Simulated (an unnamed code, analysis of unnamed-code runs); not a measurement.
# V_S (site 1) in Li9S3N (Pm-3m), charge +1

How does the lattice of Li9S3N (Pm-3m) respond to V_S (site 1) at charge +1, and which states lie at the filling edge? The model is a cell of 104 host atoms with 1 S taken out.

Method: plane-wave PAW DFT, PBEsol; relaxation and single points of a defect supercell at fixed charge in a uniform background, in the unnamed code.

### Step 1. Set-up

The cell holds 103 atoms: 72 Li, 23 S and 8 N. Its edges and angles: a = 10.909 Å, b = 10.909 Å, c = 10.909 Å, α = 90.0°, β = 90.0°, γ = 90.0°. It derives from Li9S3N (space group Pm-3m). Nearest the centre at fractional (0.250, 0.500, 0.250): Li3 at 2.48 Å, Li27 at 2.48 Å, Li8 at 2.48 Å, Li4 at 2.48 Å, Li28 at 2.48 Å, Li31 at 2.48 Å, Li6 at 2.48 Å, Li35 at 2.48 Å. The cell carries charge +1.

The host's dielectric constants go in as inputs: 4.54 for the electrons alone, 11.18 with the ions, from a response run on this crystal (DFPT, PBEsol) at that run's own cell.

The cell's shortest repeat is 10.9 Å.

The total moment is held at 1 μB.

### Step 2. Relaxation, PBEsol

Random displacements of about 0.08 Å break the site symmetry at the start, so that the relaxation can reach a distorted minimum if there is one. Forces are taken at the zone centre alone. The cell holds 1 electron fewer than the neutral one, with a uniform background that keeps it neutral on the whole. The electron count is odd, so at least one spin is unpaired; this run locks the moment at 1 μB.

The input, qp1_M1.relax_smeared/input.yaml:

```yaml
crystal:
  lattice:
    - [5.45472802, 0.0, 0.0]
    - [0.0, 5.45472802, 0.0]
    - [0.0, 0.0, 5.45472802]
  atoms:
    - { symbol: Li, position: [0.78303726, 0.21696274, 0.78303726] }
    - { symbol: Li, position: [0.21696274, 0.21696274, 0.21696274] }
    - { symbol: Li, position: [0.78303726, 0.78303726, 0.78303726] }
    - { symbol: Li, position: [0.21696274, 0.78303726, 0.21696274] }
    - { symbol: Li, position: [0.78303726, 0.21696274, 0.21696274] }
    - { symbol: Li, position: [0.78303726, 0.78303726, 0.21696274] }
    - { symbol: Li, position: [0.5, 0.5, 0.5] }
    - { symbol: Li, position: [0.21696274, 0.78303726, 0.78303726] }
    - { symbol: Li, position: [0.21696274, 0.21696274, 0.78303726] }
    - { symbol: S, position: [0.5, 0.5, 0.0] }
    - { symbol: S, position: [0.0, 0.5, 0.5] }
    - { symbol: S, position: [0.5, 0.0, 0.5] }
    - { symbol: "N", position: [0.0, 0.0, 0.0] }
  supercell: [2, 2, 2]
  defects: [{ vacancy: 37 }]
total_charge: 1
basis:
  ecutwfc: 420
  xc_grid: 2
hamiltonian:
  xc: pbesol
kpoints:
  mp_grid: { grid: [1, 1, 1] }
magnetization:
  spin_polarized: true
  initial_magnetization: 1
  spin_locking: { lock_magnetization: hard }
scf:
  occupations: { method: fermi_dirac, width: 0.01 }
  max_iter: 80
output:
  forces: true
  charged_corrections: { epsilon: 4.54, static_epsilon: 11.18 }
relax:
  f_tol: 0.01
  max_steps: 80
  random_displacement: { amplitude: 0.08, seed: 7 }
checkpoint:
  write: "../qp1_M1.relax_smeared.run"
  compress: false
  write_wavefunctions: true
  write_every: 100000
```

Started as:

```console
> dft run input.yaml --threads 4 --pin off --max-ram 7536MiB --backend cpu --events-out ev --progress --plain --runs-dir out
```

Numbers of over 12 decimals in the logs are rounded to 6 here.

Log:

```text
[... repeated set-up lines and file paths are left out, and long positions are rounded to six places ...]
Engine: dft, x86_64-unknown-linux-gnu
Pseudopotentials: kind: paw
Pseudopotential: Li, paw, valence charge 3, recommended cutoff 420 eV (normal), Li.paw
Pseudopotential: S, paw, valence charge 6, recommended cutoff 420 eV (normal), S.paw
Pseudopotential: N, paw, valence charge 5, recommended cutoff 420 eV (normal), N.paw
Functional definition: PBEsol
  exchange = pbesol_x
  correlation = pbesol_c
Crystal: 103 atoms, lattice volume = 1298.402 Å³
Basis set: ecut = 420 eV, 25413 PW (Γ), exchange–correlation on 150×150×150 points (8 copies of the dense FFT grid, shifted against one another)
Bands: 300, of which v1, the nominal top of the filled ones, is band 197 counted from 1 (196 counted from 0)
Symmetry: 1 space group operations
k-points: 1
Non-local potential: Li, projectors of the file, l = 0: 3, l = 1: 2, l = 2: 1
Non-local potential: S, projectors of the file, l = 0: 2, l = 1: 2, l = 2: 2
Non-local potential: N, projectors of the file, l = 0: 2, l = 1: 2, l = 2: 1
PAW form: soft (Blöchl's): semilocal exchange-correlation on the pseudo side does not see the compensation charge
PAW frozen core: S, regenerated for the run's functional, and the local potential with it (the file was generated under x = pbe(κ = 0.804, μ = 0.219515), c = pbe(β = 0.066725))
PAW frozen core: N, regenerated for the run's functional, and the local potential with it (the file was generated under x = pbe(κ = 0.804, μ = 0.219515), c = pbe(β = 0.066725))
PAW one-centre angular grid: Li, 110 points (default); XC on 64 Gauss nodes
PAW one-centre angular grid: S, 110 points (default); XC on 64 Gauss nodes
PAW one-centre angular grid: N, 110 points (default); XC on 64 Gauss nodes
Initial density: superposition of atomic densities (chi_scale 0.1, normalization cell, long waves kept (reshape's long-wave potential 0.23 eV rms))
Starting moments: Σ|m| = 1 μB on 103 of 103 sites
Initial wavefunctions: pseudopotential atomic-orbital guess
Functional: x = pbesol(κ = 0.804, μ = 0.123457), c = pbesol(β = 0.046)
SCF iter   1: F=—  HF=-38120.464947 eV  |F-HF|=—  |Δ(HF+E_count)|=         —  Δρ=2.21e-2 (↑2.09e-2 ↓2.21e-2)  dr2=5.28e1  dr2_m=3.59e-2  M=1.000 μB ∫|m|=1.005 μB  β_m=0.30  ethr=3.10e-3  ⟨swp⟩=6.0  Hψ=2614  notcnv=0  defer=162
preconditioner: auto → Resta (q_TF=auto, 2.236 Å⁻¹)  ε∞=3.4  [insulator: Δε(μ)=1.036 eV  Ē_g=10.530 eV  σ=0.010 eV  W_gap=1.00  n_scr=250 (ndim 8)  ℏωp=16.3 eV  f_vac=0.000  D(μ)=0.00/eV (n_scr^D=0)  ε∞_Penn≈3.4]
spin=Collinear: Resta preconditioning applied to the charge; magnetization (m = ρ↑ − ρ↓) channel mixes plain (no charge-response kernel on spin).
SCF iter   2: F=—  HF=-38109.952673 eV  |F-HF|=—  |Δ(HF+E_count)|=    1.05e1  Δρ=1.31e-2 (↑1.21e-2 ↓1.31e-2)  dr2=1.56e1  dr2_m=1.97e-2  M=1.000 μB ∫|m|=1.011 μB  β_m=0.43  ethr=3.10e-3  ⟨swp⟩=2.0  Hψ=952  notcnv=0  defer=194
SCF iter   3: F=—  HF=-38106.094895 eV  |F-HF|=—  |Δ(HF+E_count)|=    3.86e0  Δρ=6.77e-3 (↑6.42e-3 ↓6.77e-3)  dr2=3.22e0  dr2_m=4.16e-3  M=1.000 μB ∫|m|=1.026 μB  β_m=0.62  ethr=3.10e-3  ⟨swp⟩=2.0  Hψ=484  notcnv=0  defer=194
SCF iter   4: F=—  HF=-38105.221539 eV  |F-HF|=—  |Δ(HF+E_count)|=   8.73e-1  Δρ=1.09e-3 (↑1.09e-3 ↓1.09e-3)  dr2=7.84e-2  dr2_m=8.14e-5  M=1.000 μB ∫|m|=1.052 μB  β_m=0.72  ethr=8.19e-4  ⟨swp⟩=2.0  Hψ=749  notcnv=0  defer=197
SCF iter   5: F=—  HF=-38105.238879 eV  |F-HF|=—  |Δ(HF+E_count)|=   1.73e-2  Δρ=6.53e-4 (↑6.35e-4 ↓6.53e-4)  dr2=2.48e-2  dr2_m=1.08e-5  M=1.000 μB ∫|m|=1.055 μB  β_m=0.69  ethr=1.99e-5  ⟨swp⟩=2.0  Hψ=612  notcnv=0  defer=197
SCF iter   6: F=—  HF=-38105.238450 eV  |F-HF|=—  |Δ(HF+E_count)|=   4.30e-4  Δρ=3.14e-4 (↑3.06e-4 ↓3.14e-4)  dr2=5.94e-3  dr2_m=2.73e-6  M=1.000 μB ∫|m|=1.055 μB  β_m=0.65  ethr=6.31e-6  ⟨swp⟩=2.0  Hψ=612  notcnv=0  defer=197
SCF iter   7: F=—  HF=-38105.238411 eV  |F-HF|=—  |Δ(HF+E_count)|=   3.86e-5  Δρ=5.62e-5 (↑5.62e-5 ↓5.61e-5)  dr2=2.08e-4  dr2_m=1.28e-7  M=1.000 μB ∫|m|=1.055 μB  β_m=0.81  ethr=1.51e-6  ⟨swp⟩=2.0  Hψ=603  notcnv=0  defer=197
SCF iter   8: F=—  HF=-38105.237566 eV  |F-HF|=—  |Δ(HF+E_count)|=   8.46e-4  Δρ=3.07e-5 (↑2.96e-5 ↓3.07e-5)  dr2=6.32e-5  dr2_m=2.24e-8  M=1.000 μB ∫|m|=1.055 μB  β_m=0.70  ethr=5.30e-8  ⟨swp⟩=2.0  Hψ=803  notcnv=0  defer=197
SCF iter   9: F=—  HF=-38105.237561 eV  |F-HF|=—  |Δ(HF+E_count)|=   4.76e-6  Δρ=1.02e-5 (↑1.01e-5 ↓1.02e-5)  dr2=7.73e-6  dr2_m=5.47e-9  M=1.000 μB ∫|m|=1.055 μB  β_m=0.66  ethr=1.61e-8  ⟨swp⟩=2.0  Hψ=606  notcnv=0  defer=197
SCF iter  10: F=-38105.237560 eV  HF=-38105.237560 eV  |F-HF|=1.06e-8  |Δ(HF+E_count)|=   6.63e-7  Δρ=2.08e-6 (↑2.08e-6 ↓2.08e-6)  dr2=3.17e-7  dr2_m=1.32e-9  M=1.000 μB ∫|m|=1.055 μB  ethr=6.36e-10  ⟨swp⟩=3.0  Hψ=1204  notcnv=0
SCF 1 converged in 10 iterations: F = -38105.237560 eV  dr2 = 3.17e-7
  greatest PAW one-centre occupation: 1.000 electrons in one spin orbital (limit 2), on the Li atom at site 92 (counted from 0), in its partial waves of l = 0
relax step   1: F+E_penalty+E_count = -38105.23756008 eV  Δ(F+E_penalty+E_count) = +0.000e0 eV  max|allowed force component| = 9.144e-1 eV/Å  Δτ_max = 0.0000 Å  (10 SCF iters, dr2 threshold 2.50e-6 eV, accepted)
[... the SCF cycles and remarks between the steps are left out from here to the last step ...]
relax step   2: F+E_penalty+E_count = -38106.55515918 eV  Δ(F+E_penalty+E_count) = -1.318e0 eV  max|allowed force component| = 5.612e-1 eV/Å  Δτ_max = 0.1961 Å  (6 SCF iters, dr2 threshold 5.23e-5 eV, accepted)
relax step   3: F+E_penalty+E_count = -38107.01630762 eV  Δ(F+E_penalty+E_count) = -4.611e-1 eV  max|allowed force component| = 3.029e-2 eV/Å  Δτ_max = 0.0876 Å  (6 SCF iters, dr2 threshold 1.97e-5 eV, accepted)
SCF iter   1: F=—  HF=-38107.019829 eV  |F-HF|=—  |Δ(HF+E_count)|=         —  Δρ=2.73e-4 (↑2.39e-4 ↓2.73e-4)  dr2=2.74e-3  dr2_m=5.78e-6  M=1.000 μB ∫|m|=1.054 μB  β_m=0.30  ethr=1.80e-5  ⟨swp⟩=5.5  Hψ=1468  notcnv=0  defer=197
SCF iter   2: F=—  HF=-38107.019756 eV  |F-HF|=—  |Δ(HF+E_count)|=   7.30e-5  Δρ=1.95e-4 (↑1.69e-4 ↓1.95e-4)  dr2=1.30e-3  dr2_m=3.11e-6  M=1.000 μB ∫|m|=1.054 μB  β_m=0.63  ethr=6.98e-7  ⟨swp⟩=1.0  Hψ=690  notcnv=0  defer=197
SCF iter   3: F=—  HF=-38107.019761 eV  |F-HF|=—  |Δ(HF+E_count)|=   5.18e-6  Δρ=5.08e-5 (↑4.91e-5 ↓5.08e-5)  dr2=1.54e-4  dr2_m=6.58e-8  M=1.000 μB ∫|m|=1.054 μB  β_m=0.56  ethr=3.30e-7  ⟨swp⟩=2.0  Hψ=600  notcnv=0  defer=197
SCF iter   4: F=—  HF=-38107.019737 eV  |F-HF|=—  |Δ(HF+E_count)|=   2.37e-5  Δρ=1.29e-5 (↑1.26e-5 ↓1.29e-5)  dr2=1.01e-5  dr2_m=8.39e-9  M=1.000 μB ∫|m|=1.054 μB  β_m=0.64  ethr=3.91e-8  ⟨swp⟩=2.0  Hψ=604  notcnv=0  defer=197
SCF iter   5: F=—  HF=-38107.018814 eV  |F-HF|=—  |Δ(HF+E_count)|=   9.23e-4  Δρ=3.43e-6 (↑3.32e-6 ↓3.43e-6)  dr2=5.18e-7  dr2_m=6.60e-10  M=1.000 μB ∫|m|=1.054 μB  β_m=0.79  ethr=2.57e-9  ⟨swp⟩=2.0  Hψ=604  notcnv=0  defer=197
SCF iter   6: F=—  HF=-38107.018814 eV  |F-HF|=—  |Δ(HF+E_count)|=   3.19e-7  Δρ=1.50e-6 (↑1.46e-6 ↓1.50e-6)  dr2=1.27e-7  dr2_m=1.02e-10  M=1.000 μB ∫|m|=1.054 μB  β_m=0.75  ethr=2.54e-11  ⟨swp⟩=3.0  Hψ=1392  notcnv=0
SCF iter   7: F=-38107.018814 eV  HF=-38107.018814 eV  |F-HF|=3.00e-8  |Δ(HF+E_count)|=   7.38e-9  Δρ=8.43e-7 (↑8.16e-7 ↓8.43e-7)  dr2=4.17e-8  dr2_m=3.45e-11  M=1.000 μB ∫|m|=1.054 μB  ethr=2.54e-11  ⟨swp⟩=3.0  Hψ=1204  notcnv=0
SCF 4 converged in 7 iterations: F = -38107.018814 eV  dr2 = 4.17e-8
relax step   4: F+E_penalty+E_count = -38107.01881447 eV  Δ(F+E_penalty+E_count) = -2.507e-3 eV  max|allowed force component| = 1.660e-3 eV/Å  Δτ_max = 0.0141 Å  (7 SCF iters, accepted)
NSCF: frozen V_eff on 1 k-points
the band table was solved once a step of the walk had ended and its energy, with any forces and stress, was formed, with the checks that follow a solve (2594 applications of the Hamiltonian). They found nothing against the state; [...]
SCF converged after 7 iterations
Stability checked in part: among states of this total moment the steps that led to this state did not find it unstable. No probe was made; neither looks for a lower state of another moment (fixed_total_moment; see scf.lower_state_search)
Magnetization: 1.0000 μB (197.0000 up, 196.0000 down)
Absolute magnetization: 1.0541 μB (∫|ρ↑−ρ↓|, with the PAW one-centre terms)
Spin contamination: 0.0039 ħ² per cell (⟨S²⟩ above its minimum at these occupations)
Per-site moments (μB) at R_I (Å): [(4.0510658612568044e-5, 0.837833), (4.07334731236957e-5, 0.837826), (0.00780127, 0.830592), [... 100 left out ...]
Free energy (F): -38107.018814 eV
Harris-Foulkes:  -38107.018814 eV  (|F-HF|=3.00e-8)
Internal energy: -38107.018814 eV  (E = F + TS)
E sigma→0 (E₀):  -38107.018814 eV
Fermi energy:    4.731119 (↑ 5.148773, ↓ 4.345589) eV
--- Per-component energies (eV) ---
  E_band       = -5985.532771
  E_kinetic    = 5137.875194
  E_local      = -13082.522976  (includes V_loc(G=0)·N_el)
  E_nonlocal   = -1364.655490
  E_hartree    = 4049.523592
  E_xc         = -3495.138108
  E_vxc        = -3668.207279  (∫ρ·V_xc dr)
  E_paw        = -15826.333789  (= ΣΔE_a)
  E_vpaw       = -1107.068468  (= ΣTr[D̂ρ^β])
  E_aug_tail   = 0.002201  (compensation charges beyond the density's cutoff)
  E_ewald      = -13527.419063
  E_core_change = 1.649625  (= ΣΔE_core)
  E_smearing   = -0.000000  (= −TS)
  E_closure    = -0.000000  (closes the sum)
  E_deformation_potential = 13.865242  (in the stress; not in F)
  Σ components = -38107.018814   (vs F -38107.018814, Δ=0.00e0)
--- Forces (eV/Å), atoms counted from 1 ---
  atom   1  Li     0.00017475     0.00013251     0.00047418
  atom   2  Li    -0.00021525    -0.00083752    -0.00009415
  atom   3  Li     0.00014001     0.00024238     0.00041523
  atom   4  Li    -0.00015876     0.00074733    -0.00027740
  [... 1 atom left out ...]
  atom   6  Li     0.00114682    -0.00008257    -0.00030505
  atom   7  Li     0.00030604     0.00035124     0.00014275
  atom   8  Li    -0.00067762    -0.00044374    -0.00021598
  [... 18 atoms left out ...]
  atom  27  Li    -0.00062685    -0.00043697     0.00029390
  atom  28  Li    -0.00050554     0.00016170    -0.00070337
  [... 2 atoms left out ...]
  atom  31  Li    -0.00030618    -0.00027912     0.00000134
  [... 1 atom left out ...]
  atom  33  Li     0.00023533    -0.00005955    -0.00010481
  [... 1 atom left out ...]
  atom  35  Li     0.00023036    -0.00049372    -0.00036808
  [... 68 atoms left out ...]
  max |Σ_I F_I| component: 1.12e-6 eV/Å
--- Charged-cell corrections in eV (Makov–Payne, q = +1.000 e, ε = 11.180) ---
  F (periodic)     = -38107.018814  (uncorrected; the corrections below are reported, never added to it)
  E_corr1          = +0.167487  (monopole, q²α_M/2εL)
  F Makov-Payne    = -38106.851327  (F + E_corr1; no measured alignment; for a localised charge, not one spread in a band: unchecked)
  no potential alignment in this run, which stands beside a crystal: run the host's input off dft write-host-input, and read the two finished runs by dft place-levels (neither reads a slab, a wire or a sheet, whose cell leaves a vacuum)
--- Band table (eV) ---
  k-point 0 ↑: bands = ["-41.6981", "-41.6981", "-41.6980", "-41.6979", [... 292 left out ...] "11.0537", "11.2130", "11.2262", "11.2407"]
  k-point 0 ↓: bands = ["-41.6967", "-41.6967", "-41.6966", "-41.6965", [... 292 left out ...] "11.1660", "11.2160", "11.2297", "11.2492"]
--- Relaxed structure (4 steps of the walk, 4 accepted, 0 SCFs on fresh bases) ---
  F+E_penalty+E_count = -38107.01881447 eV   max|allowed force component| = 1.660e-3 eV/Å
  atoms:
    - { symbol: Li, position: [0.393308, 0.107300, 0.392789] }
    - { symbol: Li, position: [0.107646, 0.107370, 0.106936] }
    - { symbol: Li, position: [0.397737, 0.384848, 0.397207] }
    - { symbol: Li, position: [0.103222, 0.384711, 0.102487] }
    [... 1 atom left out ...]
    - { symbol: Li, position: [0.397635, 0.384863, 0.102535] }
    - { symbol: Li, position: [0.250498, 0.232260, 0.249896] }
    - { symbol: Li, position: [0.103338, 0.384893, 0.397173] }
    [... 18 atoms left out ...]
    - { symbol: Li, position: [0.397958, 0.614661, 0.397123] }
    - { symbol: Li, position: [0.103190, 0.614505, 0.102675] }
    [... 2 atoms left out ...]
    - { symbol: Li, position: [0.397950, 0.614660, 0.102638] }
    [... 1 atom left out ...]
    - { symbol: Li, position: [0.250443, 0.767086, 0.249865] }
    [... 1 atom left out ...]
    - { symbol: Li, position: [0.103137, 0.614682, 0.397201] }
    [... 68 atoms left out ...]
```

It took 33 s on 4 threads of Intel Xeon 6975P-C (Granite Rapids), shared host; peak memory 2.5 GiB; 2.1 min of CPU time.

The steps of the relaxation:

```csv
step,energy less that of the first step (eV),largest force component (eV/Å)
1,0.0000,0.9144
2,-1.3176,0.5612
3,-1.7787,0.0303
4,-1.7813,0.0017
```

The atoms that moved most (Å, from the sites as typed, ahead of the random displacement, the mean shift of all atoms taken out):

```csv
atom,dx,dy,dz,length
Li7,0.000,-0.190,0.000,0.190
Li33,-0.001,0.190,0.000,0.190
Li35,-0.064,0.071,0.063,0.115
Li4,-0.063,-0.071,-0.064,0.114
Li27,0.065,0.071,0.062,0.114
Li31,0.065,0.071,-0.062,0.114
Li3,0.062,-0.069,0.063,0.113
Li28,-0.063,0.069,-0.062,0.112
```

The largest force component ends at 0.0017 eV/Å, within the tolerance of 0.01 eV/Å. The energy fell by 1.78 eV, counted from the randomly displaced start.

Neighbours of the ideal centre at the end:

```
atom  distance (Å)
Li28         2.590
Li35         2.591
 Li8         2.591
 Li4         2.595
Li27         2.597
Li31         2.599
 Li3         2.599
 Li6         2.600
```

(Continued in part 2 of 2.)

[Logs are printed without paths, hosts, clocks, repeated set-up lines and the standing remarks that a program may print on its own settings, such as how far it seeks lower states.]

[Hosts, paths, dates, database ids (printed as entryN), source tags and the programs' standing remarks are cut or masked in the printed files.]

[A defect's name tells the site on which it was built; relaxed atoms can leave that site.]

[For some hosts the program warned that the k-mesh of the response run may be too coarse for force constants and the static dielectric constant; such warnings are not shown here.]
